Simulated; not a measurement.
# TiO2 (Anatase): band gap by G0W0 on HSE06

How far does one-shot GW move the HSE06 gap of TiO2 (Anatase)?

Main program and level: unnamed code; HSE06, then G0W0 on it, plane waves, PAW.

**The experiments to reproduce.**

- Gap 3.15 eV: indirect optical gap from Tauc plot; UV-Vis absorption, Tauc plot; 300 K; film (hydrothermal mesoporous TiO2 film, mainly anatase) (“Preparation of Carbon Nanotube/TiO2 Mesoporous Hybrid Photoanode with Iron Pyrite (FeS2) Thin Films Counter Electrodes for Dye-Sensitized Solar Cell”, 2016, pmc:4886676).

- Gap 3.36 eV: optical bandgap, film annealed at 400 °C; spectroscopic ellipsometry; film (polycrystalline sol-gel film on Si(100), annealed 3 h at 400 °C) (“Photocatalytic Performance of Sol-Gel Prepared TiO2 Thin Films Annealed at Various Temperatures”, 2023, pmc:10419699).

- Gap 3.87 eV: direct optical gap from Tauc plot; UV-vis absorption, Tauc plot; film (thin TiO2 layer grown by atomic layer deposition) (“Development of 2-in-1 Sensors for the Safety Assessment of Lithium-Ion Batteries via Early Detection of Vapors Produced by Electrolyte Solvents”, 2023, pmc:10251352).

- Gap 3.17 eV: gap from valence band edge and flat band potential; valence-band XPS and Mott-Schottky plots; film (“Enhancement of Titania Photoanode Performance by Sandwiching Copper between Two Titania Layers”, 2020, pmc:7579609).

- Gap 3.98 eV: direct quasiparticle gap around Gamma; experiment quoted from earlier work; bulk crystal (anatase, value from earlier experiment) (quoted in “Giant exciton Mott density in anatase TiO2”, 2020, arxiv:2007.10051).

This is a selection; 13 further reports are not listed.

Report form: the programs' logs are mostly left out.

In doubt: masses and optical values from hybrid runs of this build are listed as unsure (step 3), which bears on the screening that GW takes from such a start.

### 1. The starting structure

It takes space group I4_1/amd (No. 141, tetragonal). The conventional cell has a = 3.784 Å, b = 3.784 Å, c = 9.515 Å, α = 90.00°, β = 90.00°, γ = 90.00°. Ti has 6 O at 1.93 to 1.98 Å nearest. O has 3 Ti at 1.93 to 1.98 Å nearest. Farther neighbours and most contacts between anions are not listed.

Coordinates:

```cif
data_structure
_symmetry_space_group_name_H-M 'I4_1/amd:1'
_symmetry_Int_Tables_number 141
_cell_length_a 3.7842
_cell_length_b 3.7842
_cell_length_c 9.5146
_cell_angle_alpha 90.000
_cell_angle_beta 90.000
_cell_angle_gamma 90.000
_cell_volume 136.25
loop_
_atom_site_label
_atom_site_type_symbol
_atom_site_symmetry_multiplicity
_atom_site_Wyckoff_symbol
_atom_site_fract_x
_atom_site_fract_y
_atom_site_fract_z
_atom_site_occupancy
Ti1 Ti 4 a 0.00000 0.00000 0.00000 1
O1 O 8 e 0.00000 0.00000 0.20810 1
```

The cell and positions come from the Crystallography Open Database and are kept as given unless a step says otherwise. The default PAW set here is soft_2. Its files were made with PBE.

### 2. HSE06 levels on the mesh and at the corners of the zone

HSE06 mixes in a quarter of exact exchange at short range. Exchange couples all pairs of k points, which makes a full band path dear, so levels are read on the mesh and at chosen points.

This step: DFT, HSE06, plane waves, PAW.

File input.yaml:

```yaml
crystal:
  lattice:
    - [-1.8921, 1.8921, 4.7573]
    - [1.8921, -1.8921, 4.7573]
    - [1.8921, 1.8921, -4.7573]
  atoms:
    - { symbol: Ti, position: [0.0, 0.0, 0.0] }
    - { symbol: Ti, position: [0.75, 0.25, 0.5] }
    - { symbol: O, position: [0.2081, 0.2081, 0.0] }
    - { symbol: O, position: [0.9581, 0.4581, 0.5] }
    - { symbol: O, position: [0.5419, 0.0419, 0.5] }
    - { symbol: O, position: [0.7919, 0.7919, 0.0] }
kpoints:
  mp_grid: { grid: [6, 6, 6] }
  band_path:
    path:
      - [0.0, 0.0, 0.0]
      - [0.0, 0.0, 0.5]
      - [0.25, 0.25, 0.25]
      - [0.0, 0.5, 0.0]
      - [0.5, 0.5, -0.5]
      - [0.28954641, 0.71045359, -0.28954641]
      - [-0.28954641, 0.28954641, 0.28954641]
      - [-0.07909283, 0.07909283, 0.5]
      - [0.0, 0.0, 0.45]
      - [0.25, 0.25, -0.25]
    npoints: 1
hamiltonian:
  xc: hse06
scf:
  occupations: { method: fixed }
  n_extra_bands: 6
output:
  eigenvalues: true
  write_density: true
  write_potential: true
  elf: true
  volumetric_format: npy
```

Launch:

```
dft run input.yaml --threads 3 --pin off --max-ram 64512MiB --backend cuda --events-out ev --progress --plain --runs-dir out --devices 1 --max-vram 24GiB  # rebuilt from the run's record
```

Wall time 35 s (1 × NVIDIA H100 80GB HBM3 (shared by 3 runs) with 3 threads of AMD EPYC 7R13 (Zen 3), shared host); peak memory 1.8 GiB; 77 s of CPU time.

Numbers from this step:

* gap: 3.613 eV
* valence top at: k = (0.000, 0.000, 0.450)
* conduction bottom at: Γ
* least direct gap: 3.981 eV
* exact-exchange fraction: 0.25

The gap is indirect, with the least direct gap 0.37 eV higher.

Valence density in the ac plane of the conventional cell at fractional y = 0.000, with atoms of Ti and O within 0.2 Å of it. It is the smooth field of the valence electrons, not physical close to the nuclei.

Values in e/Å³, 24 rows by 14 columns, each cell a mean:
```
8.2 6.0 2.6 0.8 1.2 3.2 6.0 6.9 4.9 2.1 0.8 1.3 4.0 7.3
2.6 1.7 0.7 0.4 0.9 2.4 4.8 5.6 3.8 1.7 0.6 0.5 1.0 2.2
0.8 0.6 0.4 0.3 0.4 0.9 1.5 1.7 1.2 0.6 0.3 0.3 0.5 0.7
3.2 2.2 1.0 0.4 0.3 0.5 0.8 1.0 0.7 0.4 0.3 0.6 1.4 2.7
6.8 4.8 2.1 0.8 0.7 2.1 4.3 5.0 3.4 1.4 0.6 1.1 3.1 5.9
5.6 3.9 1.8 0.8 1.6 5.1 8.6 9.4 7.4 3.4 0.9 1.0 2.5 4.8
1.4 1.0 0.6 0.4 1.2 4.0 7.3 8.2 6.1 2.6 0.6 0.4 0.7 1.2
0.2 0.2 0.2 0.1 0.3 1.0 2.2 2.6 1.7 0.7 0.2 0.1 0.2 0.2
0.0 0.1 0.1 0.1 0.2 0.5 0.7 0.8 0.6 0.4 0.2 0.1 0.1 0.0
0.0 0.0 0.1 0.2 0.5 1.4 2.7 3.2 2.2 1.0 0.3 0.1 0.0 0.0
0.0 0.0 0.1 0.3 0.9 3.0 5.9 6.9 4.8 1.9 0.5 0.2 0.1 0.0
0.0 0.0 0.1 0.2 0.8 2.4 4.8 5.6 3.8 1.5 0.4 0.1 0.0 0.0
0.0 0.0 0.0 0.1 0.3 0.6 1.2 1.4 1.0 0.5 0.2 0.1 0.0 0.0
0.0 0.0 0.0 0.0 0.1 0.1 0.2 0.2 0.2 0.1 0.1 0.0 0.0 0.0
0.0 0.0 0.0 0.0 0.0 0.0 0.0 0.0 0.0 0.0 0.0 0.0 0.0 0.0
0.1 0.1 0.1 0.0 0.0 0.0 0.0 0.0 0.0 0.0 0.0 0.0 0.1 0.1
0.5 0.4 0.2 0.1 0.0 0.0 0.0 0.0 0.0 0.0 0.1 0.1 0.3 0.4
2.9 1.9 0.8 0.3 0.1 0.0 0.0 0.0 0.0 0.1 0.1 0.5 1.2 2.4
6.9 4.8 1.9 0.5 0.2 0.1 0.0 0.0 0.0 0.1 0.2 0.9 3.0 6.0
5.6 3.8 1.6 0.5 0.1 0.1 0.0 0.0 0.0 0.1 0.2 0.8 2.4 4.8
1.7 1.2 0.6 0.2 0.1 0.0 0.0 0.0 0.0 0.1 0.1 0.4 0.8 1.5
1.0 0.7 0.3 0.1 0.1 0.1 0.1 0.1 0.1 0.1 0.1 0.2 0.5 0.8
5.0 3.4 1.3 0.3 0.2 0.3 0.5 0.5 0.4 0.3 0.2 0.6 2.1 4.3
9.4 7.5 3.4 0.8 0.7 1.4 2.5 2.9 2.0 1.0 0.6 1.6 5.1 8.6
```
Columns run along a (3.8 Å), rows up along c (9.5 Å), edges of the conventional cell, whose origin can differ from the input's. Atoms in or near the plane, at fractional coordinates: Ti at (0.00, 0.00), Ti at (0.50, 0.75), O at (0.00, 0.21), O at (0.50, 0.96), O at (0.50, 0.54), O at (0.00, 0.79).

Electrostatic potential energy in the ac plane of the conventional cell at fractional y = 0.000, with atoms of Ti and O within 0.2 Å of it. With pseudopotentials it is smooth inside the atoms' cores, unlike the true potential.

Ten even steps from '0' (-36 eV) to '9' (15 eV), each cell a mean:
```
01256200047410
23577300158643
67888765688877
24787655678863
00475311236620
01573100025730
67874100125887
99986432357899
99998876788999
99999632479999
99998200149999
99998410169999
99999876799999
99999999999999
99999999999999
99999999999999
99999999999999
35899999999974
00499999999820
01699999999840
56899999999976
56789999998865
12368999987531
00257643577310
```
Columns run along a (3.8 Å; values clipped at the 3rd and 97th percentile), rows up along c (9.5 Å), edges of the conventional cell, whose origin can differ from the input's. Atoms in or near the plane, at fractional coordinates: Ti at (0.00, 0.00), Ti at (0.50, 0.75), O at (0.00, 0.21), O at (0.50, 0.96), O at (0.50, 0.54), O at (0.00, 0.79).

### 3. G0W0 on the 6×6×6 mesh

G0W0 replaces the xc potential by the self-energy, built once from these orbitals. Only a window of levels is corrected, while the sums run over the empty bands that the input names.

This step: G0W0 on HSE06, plane waves, PAW.

input.yaml, the sections that differ from step 2:

```yaml
kpoints:
  mp_grid: { grid: [6, 6, 6] }
scf:
  occupations: { method: fixed }
gw:
  n_empty_bands: 539
  ecut_chi: 230.0
  qp_bands: [v2, c2]
  qp_kpoints: band_edges
  screening: { model: contour_deformation }
# crystal, hamiltonian: as in step 2
# output: removed
```

Run time: 7 min. Hardware: 1 × NVIDIA H100 80GB HBM3 (shared by 3 runs) with 3 threads; peak memory 3.7 GiB; 9.3 min of CPU time.

This step gave:

- bands summed: 563
- RPA ε∞ on this mesh (eigenvalues): 4.407, 4.638, 4.638
- plane waves in the screening matrix: 559
- q-points in the mesh: 216
- G0W0 gap on the mesh: 4.069 eV
- k of the valence top: 0, 0, -0.5
- k of the conduction bottom: 0, 0, 0
- starting gap on the mesh: 3.665 eV
- Z at the valence top: 0.7521
- Z at the conduction bottom: 0.7717
- least direct G0W0 gap on the computed points: 4.427 eV

The gap on the mesh goes from 3.66 eV to 4.07 eV, a correction of +0.40 eV. Between the two edge states, bare exchange in place of the xc potential would open the gap by 10.64 eV, and correlation takes back 10.24 eV. The start differs from the 3.61 eV found before because this mesh misses an edge.

Limits: finite bands, cutoff and mesh. v1 is the top filled band, c1 the lowest empty one. The levels before and after the correction (eV, zero at the valence-band top of each column):

```csv
,conduction bottom,valence top
HSE06,3.66,0.00
G0W0,4.07,0.00
```

```csv
,level,occupation,energy (eV)
HSE06,Γ v2-v1,2,-0.453
HSE06,Γ c1,0,3.665
HSE06,Γ c2,0,4.531
HSE06,(0 0 -0.5) v2-v1,2,0.000
HSE06,(0 0 -0.5) c1-c2,0,5.067
G0W0,Γ v2-v1,2,-0.478
G0W0,Γ c1,0,4.069
G0W0,Γ c2,0,4.949
G0W0,(0 0 -0.5) v2-v1,2,0.000
G0W0,(0 0 -0.5) c1-c2,0,5.489
```

Mean over the mesh in bins of 0.25 1/Å. The static inverse dielectric function, diagonal by length of q+G:

```csv
length of q+G (Å⁻¹),"static inverse dielectric function, diagonal"
0.28,0.239
0.52,0.275
0.99,0.386
1.23,0.449
1.76,0.581
2.01,0.638
2.50,0.727
2.75,0.762
3.00,0.793
3.50,0.841
3.75,0.859
4.25,0.889
4.50,0.901
5.00,0.922
5.26,0.931
5.50,0.939
6.00,0.953
6.25,0.959
6.75,0.970
7.00,0.974
7.50,0.981
7.70,0.983
```

How the two edges are built up, in eV (the quasiparticle level is the starting level plus Σx plus Σc less Vxc):

```csv
run,edge,start,Σx,Σc,Vxc,Z,QP
G0W0,valence top,6.29,-25.93,3.98,-22.01,0.75,6.34
G0W0,conduction bottom,9.95,-12.40,-6.25,-19.11,0.77,10.41
```

For a hybrid start, Vxc holds its share of exact exchange.

The mesh misses an edge: the HSE06 gap is 3.66 eV on it and 3.61 eV over the chosen points and its own mesh together. Taking the shift of +0.40 eV as rigid gives 4.02 eV for the zone.

### 4. What came out

* HSE06 gap: 3.61 eV, indirect
* G0W0 gap on the mesh: 4.07 eV, from k = (0.000, 0.000, -0.500) to k = Γ
* G0W0 gap over the zone (rigid shift): 4.02 eV
* GW settings: 6×6×6 mesh, 539 empty bands, screening to 230 eV
* known limits: not at the basis limit

The correction moves the gap on the mesh from 3.66 eV to 4.07 eV (+0.40 eV): the valence edge shifts by +0.06 eV and the conduction edge by +0.46 eV on the run's own scale. Z is 0.75 and 0.77 at the edges, as usual for well-defined quasiparticles. The GW step took 7 min, about 12 times the 35 s of the HSE06 step. Bands and cutoff are finite, so the gap is not at the basis limit. The miss can reach some tenths of an eV and take either sign; the mesh is an error of its own. Against experiment, by G0W0@HSE06: the gap of 4.02 eV lies +0.87 eV from the measured 3.15 eV (indirect, 300 K, 2016); the gap of 4.02 eV lies +0.66 eV from the measured 3.36 eV (optical, 2023); the direct gap of 4.43 eV lies +0.56 eV from the measured 3.87 eV (direct, 2023); the gap of 4.02 eV lies +0.85 eV from the measured 3.17 eV (kind not stated, 2020); the direct gap of 4.43 eV lies +0.45 eV from the measured 3.98 eV (electronic, quoted 2020). An exciton line or allowed optical edge lies below the quasiparticle gap by the binding energy; a forbidden edge can push the onset above it. The calculation has static nuclei and no excitons; a measured gap holds zero-point and thermal motion, which mostly lowers it.

[Paths, hosts, dates, memory and timing lines, banners, echoed tables and standing remarks are left out of the program output.]

[Logs are printed without paths, hosts, clocks, repeated set-up lines and the standing remarks that a program may print on its own settings, such as how far it seeks lower states.]

[Runs of the session that timed out or met a known fault of the program may be left out.]

[Cells called generated may have been cut or substituted from an entry of the Crystallography Open Database or the Materials Project.]

[Hosts, paths, dates, database ids (printed as entryN), source tags and the programs' standing remarks are cut or masked in the printed files.]
